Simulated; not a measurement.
# Optical spectrum of SiS2 (model structure), level by level, part 2 of 2

How far do the settings move the optical read-outs of SiS2 (model structure)? The cell was made here by substitution or stacking, whether or not such a phase is known.

DFT, PBE, plane-wave PAW, default files, scalar-relativistic, independent-particle optical response without local fields.

So far. Step 4 (Open boundary along the normal): The static polarisability stays at 3.50 Å, the least direct gap stays at 1.99 eV, the onset stays at 2.41 eV and the strongest peak stays at 5.76 eV, at 1.9 times the base run's time. Step 5 (Line width, 0.3 eV): The static polarisability hardly moves (3.505 to 3.510 Å), the least direct gap stays at 1.99 eV, the onset goes from 2.41 to 2.34 eV and the strongest peak goes from 5.76 to 5.96 eV, at about the same cost.

## 7. Sum at the mesh points, 16×16×1 (continued)

The absorbance of the free sheet has structure finer than the step of the table below, so its rows give means over 0.5 eV, whole bins alone (the curve runs from 0 to 12 eV). Peaks (eV: height): base run 4.95: 26.9, 5.75: 33.5, 7.95: 19.1; sum at the mesh points, 16×16×1 4.95: 35.0, 5.75: 31.4, 6.10: 36.7, 6.35: 30.7, 6.70: 23.9, 7.05: 23.2, 7.70: 25.1.

The runs together. Absorbance of the free sheet against photon energy; means over each step:

| photon energy (eV) | base run (%) | sum at the mesh points, 16×16×1 (%) |
| --- | --- | --- |
| 1.5 | 0 | 0 |
| 2.0 | 0.0825 | 0.0840 |
| 2.5 | 0.841 | 0.879 |
| 3.0 | 1.38 | 1.52 |
| 3.5 | 1.44 | 1.60 |
| 4.0 | 4.31 | 4.12 |
| 4.5 | 13.6 | 12.0 |
| 5.0 | 19.3 | 20.5 |
| 5.5 | 18.0 | 18.1 |
| 6.0 | 25.1 | 22.6 |
| 6.5 | 22.9 | 21.7 |
| 7.0 | 17.9 | 16.9 |
| 7.5 | 17.3 | 16.9 |
| 8.0 | 16.4 | 16.3 |
| 8.5 | 13.5 | 14.0 |
| 9.0 | 11.6 | 9.90 |
| 9.5 | 8.76 | 9.69 |
| 10.0 | 6.64 | 5.84 |
| 10.5 | 4.83 | 5.27 |
| 11.0 | 4.14 | 4.24 |
| 11.5 | 5.05 | 4.53 |

The static polarisability hardly moves (3.505 to 3.506 Å) and the least direct gap stays at 1.99 eV, in 45 % of the base run's time.

## 8. Spin-orbit coupling

Does spin-orbit coupling matter here? It needs spinor wave functions, so it costs several times more.

This step: DFT, PBE, plane-wave PAW, default files, with spin-orbit coupling, independent-particle optical response without local fields.

input.yaml

```yaml
crystal:
  lattice:
    - [3.3008255035, 0.0, 0.0]
    - [-1.6504127518, 2.8585987395, 0.0]
    - [0.0, 0.0, 17.65]
  atoms:
    - { symbol: S, position: [0.6666666667, 0.3333333333, 0.574982084] }
    - { symbol: S, position: [0.3333333333, 0.6666666667, 0.425017916] }
    - { symbol: Si, position: [0.0, 0.0, 0.5] }
kpoints:
  mp_grid: { grid: [9, 9, 1] }
scf:
  occupations: { method: fixed }
hamiltonian:
  xc: pbe
  pseudopotentials: { kind: paw_fr }
magnetization:
  noncollinear: true
  spin_orbit: true
output:
  optics:
    e_range: [0, 12]
    de: 0.05
    sigma: 0.05
    nscf_kmesh: { grid: [18, 18, 1] }
    bands: { spectra_wanted_up_to: 12 }
```

Command:

```bash
dft run input.yaml --threads 4 --pin off --max-ram 8192MiB --backend cpu --events-out ev --progress --plain --runs-dir out
```

Numbers of over 12 decimals in the logs are rounded to 6 here.

The program printed:

```text
[...]
Crystal: 3 atoms, lattice volume = 166.541 Å³
Basis set: ecut = 420 eV, 3323 PW (Γ)
Bands: 24, of which v1, the nominal top of the filled ones, is band 16 counted from 1 (15 counted from 0)
[...]
k-points: 12 of 81
[...]
SCF 1 converged in 10 iterations: F = -2441.611263 eV  dr2 = 5.38e-13
[...]
SCF converged after 10 iterations
Magnetization: |M| = 0.0000 μB,  M = (+0.0000, +0.0000, +0.0000) μB
[...]
Free energy (F): -2441.611263 eV
[...]
Fermi energy:    -2.375400 eV
[...]
(head of the table of spectra)
# eps_inf(xx yy zz) = 3.495555 3.495555 2.667466
# eps_inf_bands = all
# eps_inf_summed_bands(xx yy zz) = 3.484753 3.484753 2.655977
# eps_inf_completed(xx yy zz) = 3.495555 3.495555 2.667466
# k_sum = mesh_cells
# eps2_relative_error = 0.0008
# eps_inf_relative_error = 0.0039
# f_sum_n_eff(xx yy zz) = 13.107330 13.107330 13.034498 of n_electrons = 16.000000
# f_sum_n_eff_momentum_only(xx yy zz) = 17.154260 17.154260 17.091184
# n_bands = 61
# n_bands_set_by = photon_energy
# valid_up_to_ev = 15.862680
# evaluated_top_ev = 33.900000
# all_electron_strengths = true
# band_completion = completed
# lanczos_steps = 9
# wanted_up_to_ev = 12.000000
# change_inside_cells = 0.0008 (estimated)
```

It took 39 s on 4 threads of Intel Xeon Platinum 8559C (Emerald Rapids), shared host; peak memory 1.5 GiB.

This step gave:

* static polarisability along x: 3.505 Å
* onset (0.5 % absorbance, or the direct gap if higher): 2.413 eV
* strongest absorbance peak: 5.759 eV
* peak absorbance: 33.75 %
* least direct gap on the mesh: 1.985 eV
* bands summed: 61
* spectra valid up to: 15.86 eV
* program's estimate of the k-sum error in Im epsilon: 0.08 %
* electrons in the f-sum: 13.11

The absorbance of the free sheet has structure finer than the step of the table below, so its rows give means over 0.25 eV, whole bins alone (the curve runs from 0 to 12 eV). Peaks (eV: height): base run 4.950: 26.9, 5.750: 33.5, 7.950: 19.1; spin-orbit coupling 4.950: 26.9, 5.750: 33.6, 7.950: 19.1.

The runs together. Absorbance of the free sheet against photon energy; means over each step:

| photon energy (eV) | base run (%) | spin-orbit coupling (%) |
| --- | --- | --- |
| 1.75 | 0 | 0 |
| 2.00 | 0.0545 | 0.0557 |
| 2.25 | 0.273 | 0.275 |
| 2.50 | 0.869 | 0.865 |
| 2.75 | 1.34 | 1.34 |
| 3.00 | 1.39 | 1.39 |
| 3.25 | 1.37 | 1.37 |
| 3.50 | 1.40 | 1.40 |
| 3.75 | 2.01 | 2.01 |
| 4.00 | 4.21 | 4.27 |
| 4.25 | 7.70 | 7.67 |
| 4.50 | 14.8 | 14.8 |
| 4.75 | 16.4 | 16.4 |
| 5.00 | 22.4 | 22.4 |
| 5.25 | 15.3 | 15.2 |
| 5.50 | 16.3 | 16.3 |
| 5.75 | 26.3 | 26.4 |
| 6.00 | 23.5 | 23.5 |
| 6.25 | 25.0 | 25.0 |
| 6.50 | 22.0 | 22.1 |
| 6.75 | 20.2 | 20.2 |
| 7.00 | 18.2 | 18.2 |
| 7.25 | 16.6 | 16.6 |
| 7.50 | 17.9 | 17.8 |
| 7.75 | 16.1 | 16.1 |
| 8.00 | 17.2 | 17.2 |
| 8.25 | 15.7 | 15.7 |
| 8.50 | 12.9 | 12.9 |
| 8.75 | 12.0 | 12.0 |
| 9.00 | 11.7 | 11.7 |
| 9.25 | 10.4 | 10.4 |
| 9.50 | 8.50 | 8.50 |
| 9.75 | 8.19 | 8.19 |
| 10.00 | 6.55 | 6.55 |
| 10.25 | 5.44 | 5.45 |
| 10.50 | 4.83 | 4.83 |
| 10.75 | 4.32 | 4.32 |
| 11.00 | 3.91 | 3.92 |
| 11.25 | 4.82 | 4.82 |
| 11.50 | 5.28 | 5.27 |
| 11.75 | 4.48 | 4.48 |

The static polarisability hardly moves (3.505 to 3.505 Å), the least direct gap hardly moves (1.986 to 1.985 eV), the onset stays at 2.41 eV and the strongest peak stays at 5.76 eV, at 6.7 times the base run's time.

## 9. Cost and result

Missteps, static runs and runs along another axis are left out of this table.

Times are for 4 threads of Intel Xeon Platinum 8559C (Emerald Rapids), shared host. The series side by side:

| no. | run | static polarisability along x (Å) | least direct gap on the mesh (eV) | time | memory (GiB) |
| --- | --- | --- | --- | --- | --- |
| 1 | spectrum | 3.505 | 1.986 | 5.8 s | 0.87 |
| 2 | open boundary along the normal | 3.505 | 1.986 | 11 s | 1.1 |
| 3 | line width, 0.3 eV | 3.510 | 1.986 | 5.4 s | 0.72 |
| 4 | sum at the mesh points, 16×16×1 (k not converged) | 3.506 | 1.986 | 2.6 s | 0.49 |
| 5 | spin-orbit coupling | 3.505 | 1.985 | 39 s | 1.5 |

## 10. What came out

| Property | Result |
| --- | --- |
| static polarisability along x | 3.50 Å |
| onset (0.5 % absorbance, or the direct gap if higher) | 2.41 eV |
| strongest absorbance peak | 5.76 eV |
| peak absorbance | 33.8 % |

What this shows: The static polarisability changes by under 1 % in “line width, 0.3 eV”, “sum at the mesh points, 16×16×1”, “spin-orbit coupling” and “open boundary along the normal”. The absorbance passes 0.5 % only at 2.41 eV, 0.43 eV above the least direct gap: the lowest transitions are weak or forbidden for this polarisation, or few states take part. Excitons and phonon-assisted transitions are missing, and so are local fields; PBE gaps are as a rule too small, which pulls the onset down and the polarisability up. In the base run ε includes the program's bounded estimate of what the bands above those summed add. In the base run the cell is 17.6 Å high, and the in-plane polarisability is (ε − 1) times that height over 4π; a run in another cell uses its own height.

[Logs are printed without paths, hosts, clocks, repeated set-up lines and the standing remarks that a program may print on its own settings, such as how far it seeks lower states.]

[Hosts, paths, dates, database ids (printed as entryN), source tags and the programs' standing remarks are cut or masked in the printed files.]
